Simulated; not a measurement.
# Bands by layer and vacuum level of the (110) face of rock-salt TaC (16-atom slab), part 4 of 5

Aim: the bands that angle-resolved photoemission would see on the (110) face of rock-salt TaC (16-atom slab), and the vacuum level.

DFT, PBE, plane-wave PAW, default files, scalar-relativistic (the session's first sound run).

So far, work function, upper face (eV): step 3 (relaxation, PBE) 4.08; step 4 (layer-resolved bands, DOS and potential, PBE) 4.11; step 5 (with spin–orbit coupling, PBE spin-orbit) 4.13.

## 6. Core levels by total-energy differences

This step: DFT, PBE, plane-wave PAW, default files, scalar-relativistic.

System of this step: TaC. The cell holds 32 atoms: 16 Ta and 16 C. Its edges and angles: a = 4.446 Å, b = 6.288 Å, c = 25.003 Å, α = 90.0°, β = 90.0°, γ = 90.0°. It derives from TaC. How the cell was made: stoichiometric; both faces alike. Regions: L1, 4 atoms (2 C and 2 Ta); L2, 4 atoms (2 Ta and 2 C); L3, 4 atoms (2 Ta and 2 C); mid, 8 atoms (4 C and 4 Ta); rest, 12 atoms (6 C and 6 Ta). Vacuum lies along c.

XPS shifts tell sites apart. Each chosen atom gets a core hole in a self-consistent pass of its own, in a cell repeated 1×2×1 to part the hole from its images.

File input.yaml:

```yaml
crystal:
  lattice:
    - [4.446, 0.0, 0.0]
    - [0.0, 6.2875934984, 0.0]
    - [0.0, 0.0, 25.003288622]
  atoms:
    - { symbol: Ta_h, position: [1.0, 0.0, 0.7144531739] }
    - { symbol: Ta, position: [1.0, 0.5, 0.7144531739] }
    - { symbol: C_h, position: [0.5, 0.0, 0.7223106214] }
    - { symbol: C, position: [0.5, 0.5, 0.7223106214] }
    - { symbol: C_h, position: [1.0, 0.25, 0.6591530576] }
    - { symbol: C, position: [1.0, 0.75, 0.6591530576] }
    - { symbol: Ta_h, position: [0.5, 0.25, 0.6622041624] }
    - { symbol: Ta, position: [0.5, 0.75, 0.6622041624] }
    - { symbol: C_h, position: [0.5, 0.0, 0.5946570684] }
    - { symbol: C, position: [0.5, 0.5, 0.5946570684] }
    - { symbol: Ta_h, position: [1.0, 0.0, 0.5945778178] }
    - { symbol: Ta, position: [1.0, 0.5, 0.5945778178] }
    - { symbol: C_h, position: [1.0, 0.25, 0.531433833] }
    - { symbol: C, position: [1.0, 0.75, 0.531433833] }
    - { symbol: Ta, position: [0.5, 0.25, 0.531433833] }
    - { symbol: Ta, position: [0.5, 0.75, 0.531433833] }
    - { symbol: C, position: [0.5, 0.0, 0.468566167] }
    - { symbol: C, position: [0.5, 0.5, 0.468566167] }
    - { symbol: Ta, position: [1.0, 0.0, 0.468566167] }
    - { symbol: Ta, position: [1.0, 0.5, 0.468566167] }
    - { symbol: C, position: [1.0, 0.25, 0.4053429316] }
    - { symbol: C, position: [1.0, 0.75, 0.4053429316] }
    - { symbol: Ta, position: [0.5, 0.25, 0.4054221822] }
    - { symbol: Ta, position: [0.5, 0.75, 0.4054221822] }
    - { symbol: C, position: [0.5, 0.0, 0.3408469424] }
    - { symbol: C, position: [0.5, 0.5, 0.3408469424] }
    - { symbol: Ta, position: [1.0, 0.0, 0.3377958376] }
    - { symbol: Ta, position: [1.0, 0.5, 0.3377958376] }
    - { symbol: C, position: [1.0, 0.25, 0.2776893786] }
    - { symbol: C, position: [1.0, 0.75, 0.2776893786] }
    - { symbol: Ta, position: [0.5, 0.25, 0.2855468261] }
    - { symbol: Ta, position: [0.5, 0.75, 0.2855468261] }
kpoints:
  mp_grid: { grid: [8, 6, 1] }
scf:
  occupations: { method: fermi_dirac, width: 0.05 }
  n_extra_bands: 13
hamiltonian:
  xc: pbe
  pseudopotentials: { kind: paw }
output:
  forces: true
  write_potential: true
  volumetric_format: []
  core_levels:
    shells: { C_h: "1s", Ta_h: "4f" }
    counted_from: fermi_level
    add_spin: false
```

The run is started by

```sh
$ dft run input.yaml --threads 4 --pin off --max-ram 14336MiB --backend cpu --events-out ev --progress --plain --runs-dir out
```

Numbers of over 12 decimals in the logs are rounded to 6 here.

The log of the run:

```text
[...]
Crystal: 32 atoms, lattice volume = 698.958 Å³
Basis set: ecut = 420 eV, 13721 PW (Γ), exchange–correlation on 60×90×360 points (8 copies of the dense FFT grid, shifted against one another)
Bands: 149, of which v1, the nominal top of the filled ones, is band 136 counted from 1 (135 counted from 0)
Symmetry: 2 space group operations
[...]
k-points: 20 of 48 (time reversal used)
[...]
SCF iter   1: F=—  HF=-162938.831772 eV  |F-HF|=—  |Δ(HF+E_count)|=         —  Δρ=4.68e-3  dr2=1.55e0  ethr=1.77e-3  ⟨swp⟩=8.0  Hψ=14394  notcnv=0
[...]
SCF iter   9: F=-162938.752421 eV  HF=-162938.752421 eV  |F-HF|=1.31e-9  |Δ(HF+E_count)|=   2.98e-8  Δρ=8.55e-7  dr2=3.78e-9  ethr=3.68e-11  ⟨swp⟩=16.9  Hψ=27237  notcnv=0
SCF 1 converged in 9 iterations: F = -162938.752421 eV  dr2 = 3.78e-9
[...]
── core hole 1/7: 4f of Ta_h 0 ──
── 4f of Ta_h 0: 23.813 eV over the cell without the hole, in 12 iterations ──
── core hole 2/7: 1s of C_h 2 ──
── 1s of C_h 2: 281.353 eV over the cell without the hole, in 13 iterations ──
── core hole 3/7: 1s of C_h 4 ──
── 1s of C_h 4: 282.754 eV over the cell without the hole, in 12 iterations ──
── core hole 4/7: 4f of Ta_h 6 ──
── 4f of Ta_h 6: 24.236 eV over the cell without the hole, in 12 iterations ──
── core hole 5/7: 1s of C_h 8 ──
── 1s of C_h 8: 282.376 eV over the cell without the hole, in 12 iterations ──
── core hole 6/7: 4f of Ta_h 10 ──
── 4f of Ta_h 10: 24.489 eV over the cell without the hole, in 12 iterations ──
── core hole 7/7: 1s of C_h 12 ──
── 1s of C_h 12: 282.552 eV over the cell without the hole, in 12 iterations ──
SCF converged after 9 iterations
Free energy (F): -162938.752421 eV
[...]
Internal energy: -162938.662710 eV  (E = F + TS)
E sigma→0 (E₀):  -162938.707566 eV
Entropy (-TS):   -0.089711 eV (-2.803 meV/atom)
Fermi energy:    7.998804 eV
[...]
--- Forces (eV/Å), atoms counted from 1 ---
  atom   1  Ta_h     0.00000000     0.00000035     0.02885983
  atom   2  Ta       0.00000000    -0.00000043     0.02885981
  atom   3  C_h      0.00000000    -0.00000000     0.00238448
  atom   4  C        0.00000000    -0.00000010     0.00238423
  atom   5  C_h      0.00000000     0.00000045     0.00953299
  atom   6  C        0.00000000    -0.00000035     0.00953288
  atom   7  Ta_h     0.00000000     0.00000063    -0.05822369
  atom   8  Ta       0.00000000    -0.00000063    -0.05822384
  atom   9  C_h      0.00000000     0.00000003    -0.00872995
  atom  10  C        0.00000000    -0.00000002    -0.00872695
  atom  11  Ta_h     0.00000000     0.00000010    -0.01043692
  atom  12  Ta       0.00000000    -0.00000009    -0.01043420
  atom  13  C_h      0.00000000    -0.00000230     0.18455568
  atom  14  C        0.00000000     0.00000223     0.18455569
  atom  15  Ta       0.00000000    -0.00000250     0.20108123
  atom  16  Ta       0.00000000     0.00000251     0.20108118
  atom  17  C        0.00000000     0.00000001    -0.18455169
  atom  18  C        0.00000000     0.00000004    -0.18455607
  atom  19  Ta       0.00000000    -0.00000001    -0.20107990
  atom  20  Ta       0.00000000     0.00000003    -0.20108351
  atom  21  C        0.00000000     0.00000146     0.00872861
  atom  22  C        0.00000000    -0.00000142     0.00872874
  atom  23  Ta       0.00000000     0.00000181     0.01043542
  atom  24  Ta       0.00000000    -0.00000181     0.01043555
  atom  25  C        0.00000000     0.00000012    -0.00953381
  atom  26  C        0.00000000    -0.00000023    -0.00953351
  atom  27  Ta       0.00000000     0.00000005     0.05822595
  atom  28  Ta       0.00000000    -0.00000012     0.05822521
  atom  29  C        0.00000000     0.00000077    -0.00238620
  atom  30  C        0.00000000    -0.00000072    -0.00238605
  atom  31  Ta       0.00000000     0.00000598    -0.02885752
  atom  32  Ta       0.00000000    -0.00000596    -0.02885797
  max |Σ_I F_I| component: 5.70e-6 eV/Å
--- Band table (eV; the first three rows and the last of 20) ---
  k-point 0: bands = [... 132 lower, 7.3270, 7.3270, 7.3643, 7.6037, 7.6255, 7.7244, 7.7244, 7.7401, ... 9 higher]
  k-point 1: bands = [... 132 lower, 7.1997, 7.3101, 7.4599, 7.4658, 7.5100, 7.7101, 7.7983, 7.9769, ... 9 higher]
  k-point 2: bands = [... 132 lower, 6.9371, 7.3724, 7.3939, 7.5505, 7.6202, 7.6329, 7.9334, 8.0109, ... 9 higher]
  k-point 19: bands = [... 132 lower, 8.7540, 8.7540, 8.7540, 8.7540, 9.0245, 9.0245, 9.0245, 9.0245, ... 9 higher]
--- Core levels from the Fermi level (as output.core_levels.counted_from types it; a hole's nearest image at 4.4 Å) ---
  the holes have no spin, as output.core_levels.add_spin types it
  atom         alike  shell      binding/eV   shift/eV difference/eV images/eV   SCF
  Ta_h 0           1     4f          23.813     +0.000        23.813         –    12
  C_h 2            1     1s         281.353     +0.000       281.353         –    13
  C_h 4            1     1s         282.754     +1.401       282.754         –    12
  Ta_h 6           1     4f          24.236     +0.424        24.236         –    12
  C_h 8            1     1s         282.376     +1.023       282.376         –    12
  Ta_h 10          1     4f          24.489     +0.676        24.489         –    12
  C_h 12           1     1s         282.552     +1.199       282.552         –    12
  the dataset of Ta_h with a 4f hole: scattering error 0.245 eV; outside its bounds: its channels together can move a line by 0.249 eV; free atom: scalar-relativistic, large and small components
  the two lines of Ta_h's 4f: 4f5/2 +1.080 eV and 4f7/2 -0.810 eV off its levels, 3 : 4 in strength
  the dataset of C_h with a 1s hole: scattering error 0.003 eV (0.001 eV in the local channel); free atom: scalar-relativistic, large and small components
```

Run time: 18 min. Hardware: 4 threads of Arm Neoverse V1, shared host; peak memory 3.2 GiB.

This step gave:

| Quantity | Value |
| --- | --- |
| free energy | -162938.7524 eV |
| energy at zero smearing | -162938.7076 eV |
| smearing term TS | 0.08971 eV |
| Fermi energy | 7.999 eV |
| symmetry operations | 2 |
| work function, upper face | 4.112 eV |
| work function, lower face | 4.112 eV |

Each level is the free energy with the hole less that without it. The electron goes to the Fermi level, so the difference is a binding energy from E_F. The hole's nearest image is 4.4 Å away, and the holes carry no spin, so absolute levels are rough.

```tsv
atom	region	shell	level (eV)	shift (eV)	j lines (eV)	doubts
Ta1	layer 1	4f	23.81	-0.68	24.89 / 23.00	dataset error 0.25 eV
C3	layer 1	1s	281.35	-1.20	-	-
C5	layer 2	1s	282.75	+0.20	-	-
Ta7	layer 2	4f	24.24	-0.25	25.32 / 23.43	dataset error 0.25 eV
C9	layer 3	1s	282.38	-0.18	-	-
Ta11	layer 3	4f	24.49	+0.00	25.57 / 23.68	dataset error 0.25 eV
C13	middle	1s	282.55	+0.00	-	-
```

Levels of p, d and f shells are means over their two j lines, weighted by degeneracy; the splitting comes from the atom's own solve. Shifts count from the last listed atom of each element.

The intensity has structure finer than the step of the table below, so its rows give means over 0.2 eV, whole bins alone (the curve runs from 21.5 to 27.1 eV). Peaks (eV: height): 22.99: 81.7, 23.55: 100, 24.90: 61.4, 25.44: 75.0.

The Ta 4f lines of the listed atoms alone (other atoms of the cell aren't counted), as Gaussians 0.3 eV wide, no depth weighting. Table of intensity by Ta 4f level; means over each step:

Ta 4f level (eV), intensity (%) and a bar:
```
     22.4          0 
     22.6          1 
     22.8         26 ########
     23.0         74 #######################
     23.2         49 ###############
     23.4         84 ##########################
     23.6         98 ##############################
     23.8         53 ################
     24.0          5 ##
     24.2          0 
     24.4          0 
     24.6          6 ##
     24.8         45 ##############
     25.0         46 ##############
     25.2         46 ##############
     25.4         74 #######################
     25.6         61 ###################
     25.8         15 ####
     26.0          0 
     26.2          0
```

The C 1s lines of the listed atoms alone (other atoms of the cell aren't counted), as Gaussians 0.8 eV wide, no depth weighting. The intensity by C 1s level; read off at these points:

```tsv
C 1s level (eV)	intensity (%)
280.00	0.0132
280.20	0.116
280.40	0.722
280.60	3.16
280.80	9.80
281.00	21.5
281.20	33.4
281.36	37.3
281.40	37.2
281.60	31.8
281.80	28.2
282.00	39.0
282.20	65.2
282.40	91.8
282.56	100.0
282.60	99.4
282.80	81.6
283.00	50.6
283.20	23.5
283.40	8.06
283.60	2.03
283.80	0.371
284.00	0.0488
284.20	0.00459
```

## 7. Spin texture

This step: DFT, PBE, plane-wave PAW, default files, with spin-orbit coupling.

System of this step: TaC. The cell holds 16 atoms: 8 Ta and 8 C. Its edges and angles: a = 4.446 Å, b = 3.144 Å, c = 25.003 Å, α = 90.0°, β = 90.0°, γ = 90.0°. It derives from TaC. How the cell was made: stoichiometric; both faces alike. Regions: L1, 2 atoms (1 C and 1 Ta); L2, 2 atoms (1 Ta and 1 C); L3, 2 atoms (1 Ta and 1 C); mid, 4 atoms (2 C and 2 Ta); rest, 6 atoms (3 C and 3 Ta). Vacuum lies along c.

Spinor states on a small grid round the zone centre. With an inversion centre and no moments every level is a pair of opposite spins, so no net spin is expected.

File input.yaml:

```yaml
crystal:
  lattice:
    - [4.446, 0.0, 0.0]
    - [0.0, 3.1437967492, 0.0]
    - [0.0, 0.0, 25.003288622]
  atoms:
    - { symbol: Ta, position: [1.0, 0.0, 0.7144531739] }
    - { symbol: C, position: [0.5, 0.0, 0.7223106214] }
    - { symbol: C, position: [1.0, 0.5, 0.6591530576] }
    - { symbol: Ta, position: [0.5, 0.5, 0.6622041624] }
    - { symbol: C, position: [0.5, 0.0, 0.5946570684] }
    - { symbol: Ta, position: [1.0, 0.0, 0.5945778178] }
    - { symbol: C, position: [1.0, 0.5, 0.531433833] }
    - { symbol: Ta, position: [0.5, 0.5, 0.531433833] }
    - { symbol: C, position: [0.5, 0.0, 0.468566167] }
    - { symbol: Ta, position: [1.0, 0.0, 0.468566167] }
    - { symbol: C, position: [1.0, 0.5, 0.4053429316] }
    - { symbol: Ta, position: [0.5, 0.5, 0.4054221822] }
    - { symbol: C, position: [0.5, 0.0, 0.3408469424] }
    - { symbol: Ta, position: [1.0, 0.0, 0.3377958376] }
    - { symbol: C, position: [1.0, 0.5, 0.2776893786] }
    - { symbol: Ta, position: [0.5, 0.5, 0.2855468261] }
kpoints:
  mp_grid: { grid: [8, 12, 1] }
  band_path:
    path:
      - [-0.1061404, -0.0750526, 0.0]
      - [-0.0796053, -0.0750526, 0.0]
      - [-0.0530702, -0.0750526, 0.0]
      - [-0.0265351, -0.0750526, 0.0]
      - [0.0, -0.0750526, 0.0]
      - [0.0265351, -0.0750526, 0.0]
      # [... 73 more points ...]
      - [0.0796053, 0.0750526, 0.0]
      - [0.1061404, 0.0750526, 0.0]
    npoints: 1
scf:
  occupations: { method: fermi_dirac, width: 0.05 }
  n_extra_bands: 26
hamiltonian:
  xc: pbe
  pseudopotentials: { kind: paw_fr }
output:
  forces: true
  write_potential: true
  volumetric_format: []
  fatbands: true
magnetization:
  noncollinear: true
  spin_orbit: true
```

The log of the run:

```text
[...]
Crystal: 16 atoms, lattice volume = 349.479 Å³
Basis set: ecut = 420 eV, 6843 PW (Γ), exchange–correlation on 60×48×360 points (8 copies of the dense FFT grid, shifted against one another)
Bands: 162, of which v1, the nominal top of the filled ones, is band 136 counted from 1 (135 counted from 0)
Symmetry: 8 space group operations + 8 with time reversal
[...]
k-points: 35 of 96
Projection manifold: j_resolved (fully-relativistic pseudo-atomic orbitals)
[...]
SCF iter   1: F=—  HF=-81667.976134 eV  |F-HF|=—  |Δ(HF+E_count)|=         —  Δρ=1.14e-1  dr2=7.66e1  dr2_m=0.00e0 (ungated)  ethr=3.10e-3  |M|=0.00e0 ∫|m|=0.00e0 μB  |m|>n=0.0e0 m-floor=0.0e0 τ_xc=0.0e0  β_m=1.00  ⟨swp⟩=7.6  Hψ=15810  notcnv=0  defer=170
[...]
SCF iter  11: F=-81649.798680 eV  HF=-81649.798680 eV  |F-HF|=8.37e-9  |Δ(HF+E_count)|=   1.36e-7  Δρ=2.44e-6  dr2=4.86e-8  dr2_m=0.00e0 (ungated)  ethr=7.35e-11  |M|=0.00e0 ∫|m|=0.00e0 μB  |m|>n=0.0e0 m-floor=0.0e0 τ_xc=0.0e0  ⟨swp⟩=26.6  Hψ=28343  notcnv=0
SCF 1 converged in 11 iterations: F = -81649.798680 eV  dr2 = 4.86e-8
[...]
SCF converged after 11 iterations
Magnetization: |M| = 0.0000 μB,  M = (+0.0000, +0.0000, +0.0000) μB
Absolute magnetization: 0.0000 μB (∫|m|)
  site 0: m = (+0.0000, +0.0000, +0.0000) μB, |m| = 0.0000 μB  (R = 0.86 Å)
  site 1: m = (+0.0000, +0.0000, +0.0000) μB, |m| = 0.0000 μB  (R = 0.90 Å)
  site 2: m = (+0.0000, +0.0000, +0.0000) μB, |m| = 0.0000 μB  (R = 0.86 Å)
  site 3: m = (+0.0000, +0.0000, +0.0000) μB, |m| = 0.0000 μB  (R = 0.90 Å)
  site 4: m = (+0.0000, +0.0000, +0.0000) μB, |m| = 0.0000 μB  (R = 0.92 Å)
  site 5: m = (+0.0000, +0.0000, +0.0000) μB, |m| = 0.0000 μB  (R = 0.92 Å)
  site 6: m = (+0.0000, +0.0000, +0.0000) μB, |m| = 0.0000 μB  (R = 0.92 Å)
  site 7: m = (+0.0000, +0.0000, +0.0000) μB, |m| = 0.0000 μB  (R = 0.92 Å)
  site 8: m = (+0.0000, +0.0000, +0.0000) μB, |m| = 0.0000 μB  (R = 0.92 Å)
  site 9: m = (+0.0000, +0.0000, +0.0000) μB, |m| = 0.0000 μB  (R = 0.92 Å)
  site 10: m = (+0.0000, +0.0000, +0.0000) μB, |m| = 0.0000 μB  (R = 0.92 Å)
  site 11: m = (+0.0000, +0.0000, +0.0000) μB, |m| = 0.0000 μB  (R = 0.92 Å)
  site 12: m = (+0.0000, +0.0000, +0.0000) μB, |m| = 0.0000 μB  (R = 0.86 Å)
  site 13: m = (+0.0000, +0.0000, +0.0000) μB, |m| = 0.0000 μB  (R = 0.90 Å)
  site 14: m = (+0.0000, +0.0000, +0.0000) μB, |m| = 0.0000 μB  (R = 0.90 Å)
  site 15: m = (+0.0000, +0.0000, +0.0000) μB, |m| = 0.0000 μB  (R = 0.86 Å)
Free energy (F): -81649.798680 eV
[...]
Internal energy: -81649.751355 eV  (E = F + TS)
E sigma→0 (E₀):  -81649.775017 eV
Entropy (-TS):   -0.047326 eV (-2.958 meV/atom)
Fermi energy:    7.991848 eV
[...]
--- Forces (eV/Å), atoms counted from 1 ---
  atom   1  Ta    -0.00000000     0.00000000     0.01927152
  atom   2  C      0.00000000     0.00000000    -0.01623260
  atom   3  C      0.00000000     0.00000000    -0.00270548
  atom   4  Ta     0.00000000     0.00000000    -0.05113612
  atom   5  C      0.00000000     0.00000000    -0.01463668
  atom   6  Ta     0.00000000     0.00000000     0.01326280
  atom   7  C      0.00000000     0.00000000     0.16630527
  atom   8  Ta     0.00000000     0.00000000     0.18712532
  atom   9  C      0.00000000     0.00000000    -0.16630527
  atom  10  Ta     0.00000000     0.00000000    -0.18712532
  atom  11  C      0.00000000     0.00000000     0.01463668
  atom  12  Ta     0.00000000    -0.00000000    -0.01326280
  atom  13  C      0.00000000     0.00000000     0.00270548
  atom  14  Ta     0.00000000     0.00000000     0.05113612
  atom  15  C      0.00000000     0.00000000     0.01623260
  atom  16  Ta    -0.00000000     0.00000000    -0.01927152
  max |Σ_I F_I| component: 2.78e-17 eV/Å
--- Band table (eV; the first three rows and the last of 35) ---
  k-point 0: bands = [... 132 lower, 7.3651, 7.3651, 7.5815, 7.5815, 7.6216, 7.6216, 7.7691, 7.7691, ... 22 higher]
  k-point 1: bands = [... 132 lower, 7.4129, 7.4129, 7.4324, 7.4324, 7.5809, 7.5809, 7.7138, 7.7138, ... 22 higher]
  k-point 2: bands = [... 132 lower, 7.3702, 7.3702, 7.3852, 7.3852, 7.5657, 7.5657, 7.6125, 7.6125, ... 22 higher]
  k-point 34: bands = [... 132 lower, 9.4736, 9.4736, 9.4736, 9.4736, 9.7077, 9.7077, 9.7077, 9.7077, ... 22 higher]
```

Run time: 21 min. Hardware: 4 threads; peak memory 5.6 GiB.

This step gave:

| Item | Value |
| --- | --- |
| free energy | -81649.7987 eV |
| energy at zero smearing | -81649.7750 eV |
| smearing term TS | 0.04733 eV |
| Fermi energy | 7.992 eV |
| symmetry operations | 8 |
| work function, upper face | 4.128 eV |
| work function, lower face | 4.128 eV |

The spin that the program lists for each member of a degenerate pair is arbitrary, and the pair's sum vanishes, so no texture is drawn.

(Continued in part 5 of 5.)

[Logs are printed without paths, hosts, clocks, repeated set-up lines and the standing remarks that a program may print on its own settings, such as how far it seeks lower states.]

[Hosts, paths, dates, database ids (printed as entryN), source tags and the programs' standing remarks are cut or masked in the printed files.]

[Maps of the electrostatic potential energy from the program leave out the sawtooth potential of an applied field or a dipole correction, so their vacuum need not be flat; work functions include it.]
